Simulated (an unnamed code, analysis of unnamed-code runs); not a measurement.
**The self-interstitial Ga_i (6-fold void) in GaN (P6_3mc) at charge +3**

Aim: the structure, spin and electronic states of Ga_i (6-fold void) in GaN (P6_3mc) with charge +3. The model is a cell of 72 host atoms with 1 Ga put in.

Program: the unnamed code. Level of theory: plane-wave PAW DFT, PBE; relaxation and single points of a defect supercell at fixed charge in a uniform background. Results are calculated unless marked as measured.

**1. The structure**

The cell holds 73 atoms: 37 Ga and 36 N. Cell: a = 9.656 Å, b = 9.656 Å, c = 10.487 Å, α = 90.0°, β = 90.0°, γ = 120.0°. It derives from GaN (space group P6_3mc). Nearest the centre at fractional (0.721, 0.776, 0.344): Ga73 at 0.00 Å, N67 at 1.89 Å, Ga65 at 1.89 Å, N43 at 1.89 Å, Ga41 at 1.89 Å, Ga66 at 1.89 Å, N68 at 1.89 Å, N35 at 2.94 Å. The cell carries charge +3.

Coordinates:

```xyz
73
Lattice="9.6559 0.0000 0.0000 -4.8279 8.3622 0.0000 0.0000 0.0000 10.4871" Properties=species:S:1:pos:R:3 pbc="T T T"
Ga    1.6093    0.9291    2.6172
Ga    0.0000    1.8583    5.2390
N     1.6093    0.9291    4.5926
N     0.0000    1.8583    1.9709
Ga    1.6093    0.9291    7.8608
Ga    0.0000    1.8583   10.4825
N     1.6093    0.9291    9.8362
N     0.0000    1.8583    7.2144
Ga    0.0000    3.7165    2.6172
Ga   -1.6093    4.6457    5.2390
N     0.0000    3.7165    4.5926
N    -1.6093    4.6457    1.9709
Ga    0.0000    3.7165    7.8608
Ga   -1.6093    4.6457   10.4825
N     0.0000    3.7165    9.8362
N    -1.6093    4.6457    7.2144
Ga   -1.6093    6.5040    2.6172
Ga   -3.2186    7.4331    5.2390
N    -1.6093    6.5040    4.5926
N    -3.2186    7.4331    1.9709
Ga   -1.6093    6.5040    7.8608
Ga   -3.2186    7.4331   10.4825
N    -1.6093    6.5040    9.8362
N    -3.2186    7.4331    7.2144
Ga    4.8279    0.9291    2.6172
Ga    3.2186    1.8583    5.2390
N     4.8279    0.9291    4.5926
N     3.2186    1.8583    1.9709
Ga    4.8279    0.9291    7.8608
Ga    3.2186    1.8583   10.4825
N     4.8279    0.9291    9.8362
N     3.2186    1.8583    7.2144
Ga    3.2186    3.7165    2.6172
Ga    1.6093    4.6457    5.2390
N     3.2186    3.7165    4.5926
N     1.6093    4.6457    1.9709
Ga    3.2186    3.7165    7.8608
Ga    1.6093    4.6457   10.4825
N     3.2186    3.7165    9.8362
N     1.6093    4.6457    7.2144
Ga    1.6093    6.5040    2.6172
Ga    0.0000    7.4331    5.2390
N     1.6093    6.5040    4.5926
N     0.0000    7.4331    1.9709
Ga    1.6093    6.5040    7.8608
Ga    0.0000    7.4331   10.4825
N     1.6093    6.5040    9.8362
N     0.0000    7.4331    7.2144
Ga    8.0466    0.9291    2.6172
Ga    6.4372    1.8583    5.2390
N     8.0466    0.9291    4.5926
N     6.4372    1.8583    1.9709
Ga    8.0466    0.9291    7.8608
Ga    6.4372    1.8583   10.4825
N     8.0466    0.9291    9.8362
N     6.4372    1.8583    7.2144
Ga    6.4372    3.7165    2.6172
Ga    4.8279    4.6457    5.2390
N     6.4372    3.7165    4.5926
N     4.8279    4.6457    1.9709
Ga    6.4372    3.7165    7.8608
Ga    4.8279    4.6457   10.4825
N     6.4372    3.7165    9.8362
N     4.8279    4.6457    7.2144
Ga    4.8279    6.5040    2.6172
Ga    3.2186    7.4331    5.2390
N     4.8279    6.5040    4.5926
N     3.2186    7.4331    1.9709
Ga    4.8279    6.5040    7.8608
Ga    3.2186    7.4331   10.4825
N     4.8279    6.5040    9.8362
N     3.2186    7.4331    7.2144
Ga    3.2186    6.4850    3.6049
```

Known beforehand: the electronic dielectric constant, (5.83, 5.83, 6.02), and the static one, (10.10, 10.10, 11.19), computed on the host (DFPT, PBEsol, on the r2SCAN cell), and a cell off the functional's own equilibrium shifts the ionic part.

The cell's shortest repeat is 9.7 Å.

**2. Geometry, PBE**

Random displacements of about 0.05 Å break the site symmetry at the start, so that the relaxation can reach a distorted minimum if there is one. Forces are taken at the zone centre alone. The cell holds 3 electrons fewer than the neutral one, with a uniform background that keeps it neutral on the whole.

qp3.relax_smeared/input.yaml reads:

```yaml
crystal:
  lattice:
    - [9.65586404, 0.0, 0.0]
    - [-4.82793202, 8.36222355, 0.0]
    - [0.0, 0.0, 10.487068]
  atoms:
    - { symbol: Ga, position: [0.22222222, 0.11111111, 0.24956843] }
    - { symbol: Ga, position: [0.11111111, 0.22222222, 0.49956843] }
    - { symbol: "N", position: [0.22222222, 0.11111111, 0.43793157] }
    - { symbol: "N", position: [0.11111111, 0.22222222, 0.18793157] }
    - { symbol: Ga, position: [0.22222222, 0.11111111, 0.74956843] }
    - { symbol: Ga, position: [0.11111111, 0.22222222, 0.99956843] }
    - { symbol: "N", position: [0.22222222, 0.11111111, 0.93793157] }
    - { symbol: "N", position: [0.11111111, 0.22222222, 0.68793157] }
    - { symbol: Ga, position: [0.22222222, 0.44444444, 0.24956843] }
    - { symbol: Ga, position: [0.11111111, 0.55555556, 0.49956843] }
    - { symbol: "N", position: [0.22222222, 0.44444444, 0.43793157] }
    - { symbol: "N", position: [0.11111111, 0.55555556, 0.18793157] }
    - { symbol: Ga, position: [0.22222222, 0.44444444, 0.74956843] }
    - { symbol: Ga, position: [0.11111111, 0.55555556, 0.99956843] }
    - { symbol: "N", position: [0.22222222, 0.44444444, 0.93793157] }
    - { symbol: "N", position: [0.11111111, 0.55555556, 0.68793157] }
    - { symbol: Ga, position: [0.22222222, 0.77777778, 0.24956843] }
    - { symbol: Ga, position: [0.11111111, 0.88888889, 0.49956843] }
    - { symbol: "N", position: [0.22222222, 0.77777778, 0.43793157] }
    - { symbol: "N", position: [0.11111111, 0.88888889, 0.18793157] }
    - { symbol: Ga, position: [0.22222222, 0.77777778, 0.74956843] }
    - { symbol: Ga, position: [0.11111111, 0.88888889, 0.99956843] }
    - { symbol: "N", position: [0.22222222, 0.77777778, 0.93793157] }
    - { symbol: "N", position: [0.11111111, 0.88888889, 0.68793157] }
    - { symbol: Ga, position: [0.55555556, 0.11111111, 0.24956843] }
    - { symbol: Ga, position: [0.44444444, 0.22222222, 0.49956843] }
    - { symbol: "N", position: [0.55555556, 0.11111111, 0.43793157] }
    - { symbol: "N", position: [0.44444444, 0.22222222, 0.18793157] }
    - { symbol: Ga, position: [0.55555556, 0.11111111, 0.74956843] }
    - { symbol: Ga, position: [0.44444444, 0.22222222, 0.99956843] }
    - { symbol: "N", position: [0.55555556, 0.11111111, 0.93793157] }
    - { symbol: "N", position: [0.44444444, 0.22222222, 0.68793157] }
    - { symbol: Ga, position: [0.55555556, 0.44444444, 0.24956843] }
    - { symbol: Ga, position: [0.44444444, 0.55555556, 0.49956843] }
    - { symbol: "N", position: [0.55555556, 0.44444444, 0.43793157] }
    - { symbol: "N", position: [0.44444444, 0.55555556, 0.18793157] }
    - { symbol: Ga, position: [0.55555556, 0.44444444, 0.74956843] }
    - { symbol: Ga, position: [0.44444444, 0.55555556, 0.99956843] }
    - { symbol: "N", position: [0.55555556, 0.44444444, 0.93793157] }
    - { symbol: "N", position: [0.44444444, 0.55555556, 0.68793157] }
    - { symbol: Ga, position: [0.55555556, 0.77777778, 0.24956843] }
    - { symbol: Ga, position: [0.44444444, 0.88888889, 0.49956843] }
    - { symbol: "N", position: [0.55555556, 0.77777778, 0.43793157] }
    - { symbol: "N", position: [0.44444444, 0.88888889, 0.18793157] }
    - { symbol: Ga, position: [0.55555556, 0.77777778, 0.74956843] }
    - { symbol: Ga, position: [0.44444444, 0.88888889, 0.99956843] }
    - { symbol: "N", position: [0.55555556, 0.77777778, 0.93793157] }
    - { symbol: "N", position: [0.44444444, 0.88888889, 0.68793157] }
    - { symbol: Ga, position: [0.88888889, 0.11111111, 0.24956843] }
    - { symbol: Ga, position: [0.77777778, 0.22222222, 0.49956843] }
    - { symbol: "N", position: [0.88888889, 0.11111111, 0.43793157] }
    - { symbol: "N", position: [0.77777778, 0.22222222, 0.18793157] }
    - { symbol: Ga, position: [0.88888889, 0.11111111, 0.74956843] }
    - { symbol: Ga, position: [0.77777778, 0.22222222, 0.99956843] }
    - { symbol: "N", position: [0.88888889, 0.11111111, 0.93793157] }
    - { symbol: "N", position: [0.77777778, 0.22222222, 0.68793157] }
    - { symbol: Ga, position: [0.88888889, 0.44444444, 0.24956843] }
    - { symbol: Ga, position: [0.77777778, 0.55555556, 0.49956843] }
    - { symbol: "N", position: [0.88888889, 0.44444444, 0.43793157] }
    - { symbol: "N", position: [0.77777778, 0.55555556, 0.18793157] }
    - { symbol: Ga, position: [0.88888889, 0.44444444, 0.74956843] }
    - { symbol: Ga, position: [0.77777778, 0.55555556, 0.99956843] }
    - { symbol: "N", position: [0.88888889, 0.44444444, 0.93793157] }
    - { symbol: "N", position: [0.77777778, 0.55555556, 0.68793157] }
    - { symbol: Ga, position: [0.88888889, 0.77777778, 0.24956843] }
    - { symbol: Ga, position: [0.77777778, 0.88888889, 0.49956843] }
    - { symbol: "N", position: [0.88888889, 0.77777778, 0.43793157] }
    - { symbol: "N", position: [0.77777778, 0.88888889, 0.18793157] }
    - { symbol: Ga, position: [0.88888889, 0.77777778, 0.74956843] }
    - { symbol: Ga, position: [0.77777778, 0.88888889, 0.99956843] }
    - { symbol: "N", position: [0.88888889, 0.77777778, 0.93793157] }
    - { symbol: "N", position: [0.77777778, 0.88888889, 0.68793157] }
    - { symbol: Ga, position: [0.72109, 0.775513, 0.34375] }
  host:
    repeats: [3, 3, 2]
    atoms:
      - { symbol: Ga, position: [0.66666667, 0.33333333, 0.49913687] }
      - { symbol: Ga, position: [0.33333333, 0.66666667, 0.99913687] }
      - { symbol: "N", position: [0.66666667, 0.33333333, 0.87586313] }
      - { symbol: "N", position: [0.33333333, 0.66666667, 0.37586313] }
total_charge: 3
basis:
  ecutwfc: 420
  xc_grid: 2
hamiltonian:
  xc: pbe
  pseudopotentials: { kind: paw, paw: { folder: soft_1 } }
kpoints:
  mp_grid: { grid: [1, 1, 1] }
scf:
  occupations: { method: fermi_dirac, width: 0.01 }
  max_iter: 60
output:
  forces: true
  charged_corrections:
    epsilon: [5.83, 5.83, 6.02]
    static_epsilon: [10.1, 10.1, 11.19]
    defect_position: [0.72109, 0.775513, 0.34375]
relax:
  f_tol: 0.01
  max_steps: 80
  random_displacement: { amplitude: 0.05, seed: 1896 }
checkpoint:
  write: "../qp3.relax_smeared.run"
  compress: false
  write_wavefunctions: true
  write_every: 100000
```

Run with:

```sh
$ dft run input.yaml --threads 4 --pin off --max-ram 11304MiB --backend cpu --events-out ev --progress --plain --runs-dir out
```

Numbers of over 12 decimals in the logs are rounded to 6 here.

Log:

```text
[... repeated set-up lines and file paths are left out, and long positions are rounded to six places ...]
Engine: dft, aarch64-unknown-linux-gnu
Pseudopotentials: kind: paw
Pseudopotential: Ga, paw, valence charge 13, recommended cutoff 420 eV (normal), soft_1/Ga.paw
Pseudopotential: N, paw, valence charge 5, recommended cutoff 420 eV (normal), soft_1/N.paw
Functional definition: PBE
  parameter kappa = 0.804
  parameter beta = 0.066725
  exchange = pbe_x(kappa = kappa, mu = beta*pi^2/3)
  correlation = pbe_c(beta = beta)
Crystal: 73 atoms, lattice volume = 846.773 Å³
Basis set: ecut = 420 eV, 16529 PW (Γ), exchange–correlation on 144×144×144 points (8 copies of the dense FFT grid, shifted against one another)
Bands: 402, of which v1, the nominal top of the filled ones, is band 329 counted from 1 (328 counted from 0)
Symmetry: 1 space group operations
k-points: 1
Non-local potential: Ga, projectors of the file, l = 0: 2, l = 1: 2, l = 2: 3, l = 3: 1
Non-local potential: N, projectors of the file, l = 0: 2, l = 1: 2, l = 2: 1
PAW form: soft (Blöchl's): semilocal exchange-correlation on the pseudo side does not see the compensation charge
PAW one-centre angular grid: Ga, 590 points (default); XC on 64 Gauss nodes
PAW one-centre angular grid: N, 110 points (default); XC on 64 Gauss nodes
Initial density: superposition of atomic densities (chi_scale 0.1, normalization cell, long waves kept (reshape's long-wave potential 0.21 eV rms))
Initial wavefunctions: pseudopotential atomic-orbital guess
Functional: x = pbe(κ = 0.804, μ = 0.219515), c = pbe(β = 0.066725)
SCF iter   1: F=—  HF=-153870.541676 eV  |F-HF|=—  |Δ(HF+E_count)|=         —  Δρ=1.24e-1  dr2=1.03e2  ethr=3.10e-3  ⟨swp⟩=5.0  Hψ=1371  notcnv=0
preconditioner: auto → Resta (q_TF=auto, 2.616 Å⁻¹)  ε∞=4.7  [insulator: Δε(μ)=1.009 eV  Ē_g=17.008 eV  σ=0.010 eV  W_gap=1.00  n_scr=242 (ndim 8)  ℏωp=32.7 eV  f_vac=0.000  D(μ)=0.00/eV (n_scr^D=0)  ε∞_Penn≈4.7]
SCF iter   2: F=—  HF=-153846.027526 eV  |F-HF|=—  |Δ(HF+E_count)|=    2.45e1  Δρ=5.67e-2  dr2=2.18e1  ethr=3.10e-3  ⟨swp⟩=2.0  Hψ=776  notcnv=0  defer=68
SCF iter   3: F=—  HF=-153839.906574 eV  |F-HF|=—  |Δ(HF+E_count)|=    6.12e0  Δρ=1.43e-2  dr2=1.32e0  ethr=3.10e-3  ⟨swp⟩=2.0  Hψ=472  notcnv=0  defer=68
SCF iter   4: F=—  HF=-153839.635174 eV  |F-HF|=—  |Δ(HF+E_count)|=   2.71e-1  Δρ=5.94e-3  dr2=2.24e-1  ethr=2.01e-4  ⟨swp⟩=2.0  Hψ=797  notcnv=0  defer=68
SCF iter   5: F=—  HF=-153839.633965 eV  |F-HF|=—  |Δ(HF+E_count)|=   1.21e-3  Δρ=2.28e-3  dr2=3.81e-2  ethr=3.41e-5  ⟨swp⟩=2.0  Hψ=668  notcnv=0  defer=68
SCF iter   6: F=—  HF=-153839.667716 eV  |F-HF|=—  |Δ(HF+E_count)|=   3.38e-2  Δρ=3.48e-4  dr2=9.20e-4  ethr=5.80e-6  ⟨swp⟩=2.0  Hψ=666  notcnv=0  defer=68
SCF iter   7: F=—  HF=-153839.669493 eV  |F-HF|=—  |Δ(HF+E_count)|=   1.78e-3  Δρ=2.12e-4  dr2=2.50e-4  ethr=1.40e-7  ⟨swp⟩=2.0  Hψ=668  notcnv=0  defer=68
SCF iter   8: F=—  HF=-153839.669484 eV  |F-HF|=—  |Δ(HF+E_count)|=   8.90e-6  Δρ=7.01e-5  dr2=4.14e-5  ethr=3.79e-8  ⟨swp⟩=2.0  Hψ=661  notcnv=0  defer=68
SCF iter   9: F=—  HF=-153839.669533 eV  |F-HF|=—  |Δ(HF+E_count)|=   4.84e-5  Δρ=1.87e-5  dr2=2.60e-6  ethr=6.29e-9  ⟨swp⟩=2.0  Hψ=662  notcnv=0  defer=68
SCF iter  10: F=-153839.669536 eV  HF=-153839.669537 eV  |F-HF|=3.69e-7  |Δ(HF+E_count)|=   4.08e-6  Δρ=7.35e-6  dr2=3.29e-7  ethr=3.80e-10  ⟨swp⟩=5.0  Hψ=1288  notcnv=0
SCF 1 converged in 10 iterations: F = -153839.669536 eV  dr2 = 3.29e-7
  greatest PAW one-centre occupation: 0.997 electrons in one spin orbital (limit 2), on the Ga atom at site 72 (counted from 0), in its partial waves of l = 2
relax step   1: F+E_penalty+E_count = -153839.66953622 eV  Δ(F+E_penalty+E_count) = +0.000e0 eV  max|allowed force component| = 1.319e1 eV/Å  Δτ_max = 0.0000 Å  (10 SCF iters, dr2 threshold 2.50e-6 eV, accepted)
[... the SCF cycles and remarks between the steps are left out from here to the last step ...]
relax step   2: F+E_penalty+E_count = -153846.66802306 eV  Δ(F+E_penalty+E_count) = -6.998e0 eV  max|allowed force component| = 4.339e0 eV/Å  Δτ_max = 0.1980 Å  (7 SCF iters, dr2 threshold 1.00e-4 eV, accepted)
relax step   3: F+E_penalty+E_count = -153849.01318306 eV  Δ(F+E_penalty+E_count) = -2.345e0 eV  max|allowed force component| = 1.426e0 eV/Å  Δτ_max = 0.1662 Å  (7 SCF iters, dr2 threshold 1.00e-4 eV, accepted)
relax step   4: F+E_penalty+E_count = -153849.45794196 eV  Δ(F+E_penalty+E_count) = -4.448e-1 eV  max|allowed force component| = 1.026e0 eV/Å  Δτ_max = 0.2000 Å  (6 SCF iters, dr2 threshold 1.00e-4 eV, accepted)
relax step   5: F+E_penalty+E_count = -153849.72940129 eV  Δ(F+E_penalty+E_count) = -2.715e-1 eV  max|allowed force component| = 6.622e-1 eV/Å  Δτ_max = 0.2000 Å  (6 SCF iters, dr2 threshold 1.00e-4 eV, accepted)
relax step   6: F+E_penalty+E_count = -153849.91239730 eV  Δ(F+E_penalty+E_count) = -1.830e-1 eV  max|allowed force component| = 1.584e-1 eV/Å  Δτ_max = 0.2000 Å  (6 SCF iters, dr2 threshold 1.00e-4 eV, accepted)
relax step   7: F+E_penalty+E_count = -153849.96030762 eV  Δ(F+E_penalty+E_count) = -4.791e-2 eV  max|allowed force component| = 4.632e-2 eV/Å  Δτ_max = 0.1352 Å  (8 SCF iters, dr2 threshold 1.57e-6 eV, accepted)
relax step   8: F+E_penalty+E_count = -153849.96093360 eV  Δ(F+E_penalty+E_count) = -6.260e-4 eV  max|allowed force component| = 1.056e-2 eV/Å  Δτ_max = 0.0098 Å  (6 SCF iters, dr2 threshold 1.34e-7 eV, accepted)
SCF iter   1: F=—  HF=-153849.960670 eV  |F-HF|=—  |Δ(HF+E_count)|=         —  Δρ=1.24e-4  dr2=5.35e-5  ethr=8.07e-8  ⟨swp⟩=4.0  Hψ=990  notcnv=0  defer=66
SCF iter   2: F=—  HF=-153849.960960 eV  |F-HF|=—  |Δ(HF+E_count)|=   2.90e-4  Δρ=6.16e-5  dr2=1.27e-5  ethr=8.13e-9  ⟨swp⟩=2.0  Hψ=512  notcnv=0  defer=66
SCF iter   3: F=—  HF=-153849.960958 eV  |F-HF|=—  |Δ(HF+E_count)|=   1.50e-6  Δρ=1.52e-5  dr2=2.13e-6  ethr=1.93e-9  ⟨swp⟩=2.0  Hψ=664  notcnv=0  defer=66
SCF iter   4: F=—  HF=-153849.960958 eV  |F-HF|=—  |Δ(HF+E_count)|=   2.17e-7  Δρ=4.75e-6  dr2=1.77e-7  ethr=3.24e-10  ⟨swp⟩=2.0  Hψ=665  notcnv=0  defer=66
SCF iter   5: F=-153849.960958 eV  HF=-153849.960958 eV  |F-HF|=3.64e-8  |Δ(HF+E_count)|=   2.95e-8  Δρ=2.29e-6  dr2=4.65e-8  ethr=1.52e-11  ⟨swp⟩=4.0  Hψ=1066  notcnv=0
SCF 9 converged in 5 iterations: F = -153849.960958 eV  dr2 = 4.65e-8
relax step   9: F+E_penalty+E_count = -153849.96095821 eV  Δ(F+E_penalty+E_count) = -2.460e-5 eV  max|allowed force component| = 1.210e-3 eV/Å  Δτ_max = 0.0013 Å  (5 SCF iters, accepted)
NSCF: frozen V_eff on 1 k-points
the band table was solved once a step of the walk had ended and its energy, with any forces and stress, was formed, with the checks that follow a solve (1416 applications of the Hamiltonian). They found nothing against the state; [...]
SCF converged after 5 iterations
Free energy (F): -153849.960958 eV
Harris-Foulkes:  -153849.960958 eV  (|F-HF|=3.64e-8)
Internal energy: -153849.960958 eV  (E = F + TS)
E sigma→0 (E₀):  -153849.960958 eV
Fermi energy:    10.268568 eV
--- Per-component energies (eV) ---
  E_band       = -312.889171
  E_kinetic    = 8734.937432
  E_local      = -52819.756718  (includes V_loc(G=0)·N_el)
  E_nonlocal   = -2058.070724
  E_hartree    = 33343.821435
  E_xc         = -4426.079882
  E_vxc        = -4717.487071  (∫ρ·V_xc dr)
  E_paw        = -78494.663421  (= ΣΔE_a)
  E_vpaw       = -16140.185526  (= ΣTr[D̂ρ^β])
  E_aug_tail   = 0.027309  (compensation charges beyond the density's cutoff)
  E_ewald      = -58130.176390
  E_smearing   = -0.000000  (= −TS)
  E_closure    = -0.000000  (closes the sum)
  E_deformation_potential = 53.559680  (in the stress; not in F)
  Σ components = -153849.960958   (vs F -153849.960958, Δ=0.00e0)
--- Forces (eV/Å), atoms counted from 1 ---
  atom   1  Ga     0.00006375     0.00017799    -0.00015610
  atom   2  Ga     0.00002870    -0.00005479    -0.00060249
  [... 30 atoms left out ...]
  atom  33  Ga     0.00001237    -0.00005208     0.00024300
  [... 1 atom left out ...]
  atom  35  N     -0.00000860    -0.00111458     0.00093776
  [... 5 atoms left out ...]
  atom  41  Ga    -0.00027968     0.00017590     0.00021057
  [... 1 atom left out ...]
  atom  43  N     -0.00120812     0.00066664     0.00091024
  [... 16 atoms left out ...]
  atom  60  N      0.00012352     0.00000632     0.00052856
  [... 4 atoms left out ...]
  atom  65  Ga     0.00022956     0.00011686     0.00019138
  atom  66  Ga    -0.00000362    -0.00040741    -0.00064945
  atom  67  N      0.00121032     0.00069595     0.00084314
  atom  68  N      0.00003090     0.00016140     0.00042355
  [... 4 atoms left out ...]
  atom  73  Ga     0.00007203    -0.00019956     0.00064222
  max |Σ_I F_I| component: 5.47e-5 eV/Å
--- Charged-cell corrections in eV (Makov–Payne, q = +3.000 e, ε = [10.100, 10.100, 11.190]) ---
  F (periodic)     = -153849.960958  (uncorrected; the corrections below are reported, never added to it)
  E_corr1          = +1.867840  (monopole, q²α_M/2ε̄L, of the cell on which ε is isotropic)
  F Makov-Payne    = -153848.093118  (F + E_corr1; no measured alignment; for a localised charge, not one spread in a band: unchecked)
  no potential alignment in this run, which stands beside a crystal: run the host's input off dft write-host-input, and read the two finished runs by dft place-levels (neither reads a slab, a wire or a sheet, whose cell leaves a vacuum)
--- Band table (eV) ---
  k-point 0: bands = ["-6.5685", "-6.4020", "-6.4019", "-6.0918", [... 394 left out ...] "18.0030", "18.2762", "18.2763", "18.3558"]
--- Relaxed structure (9 steps of the walk, 9 accepted, 0 SCFs on fresh bases) ---
  F+E_penalty+E_count = -153849.96095821 eV   max|allowed force component| = 1.210e-3 eV/Å
  atoms:
    - { symbol: Ga, position: [0.221828, 0.113444, 0.248965] }
    - { symbol: Ga, position: [0.111199, 0.224077, 0.501667] }
    [... 30 atoms left out ...]
    - { symbol: Ga, position: [0.547243, 0.428560, 0.228884] }
    [... 1 atom left out ...]
    - { symbol: N, position: [0.560516, 0.455109, 0.436416] }
    [... 5 atoms left out ...]
    - { symbol: Ga, position: [0.547242, 0.788033, 0.228879] }
    [... 1 atom left out ...]
    - { symbol: N, position: [0.560515, 0.774760, 0.436418] }
    [... 16 atoms left out ...]
    - { symbol: N, position: [0.777004, 0.558269, 0.188652] }
    [... 4 atoms left out ...]
    - { symbol: Ga, position: [0.906712, 0.788031, 0.228880] }
    - { symbol: Ga, position: [0.788087, 0.910251, 0.515135] }
    - { symbol: N, position: [0.880165, 0.774759, 0.436417] }
    - { symbol: N, position: [0.777004, 0.888085, 0.188653] }
    [... 4 atoms left out ...]
    - { symbol: Ga, position: [0.667065, 0.668212, 0.364566] }
```

It took 92 s on 4 threads of Arm Neoverse V1, shared host; peak memory 1.4 GiB.

(Part 1 of 2 ends here.)

[Logs are printed without paths, hosts, clocks, repeated set-up lines and the standing remarks that a program may print on its own settings, such as how far it seeks lower states.]

[Hosts, paths, dates, database ids (printed as entryN), source tags and the programs' standing remarks are cut or masked in the printed files.]

[A defect's name tells the site on which it was built; relaxed atoms can leave that site.]

[For some hosts the program warned that the k-mesh of the response run may be too coarse for force constants and the static dielectric constant; such warnings are not shown here.]
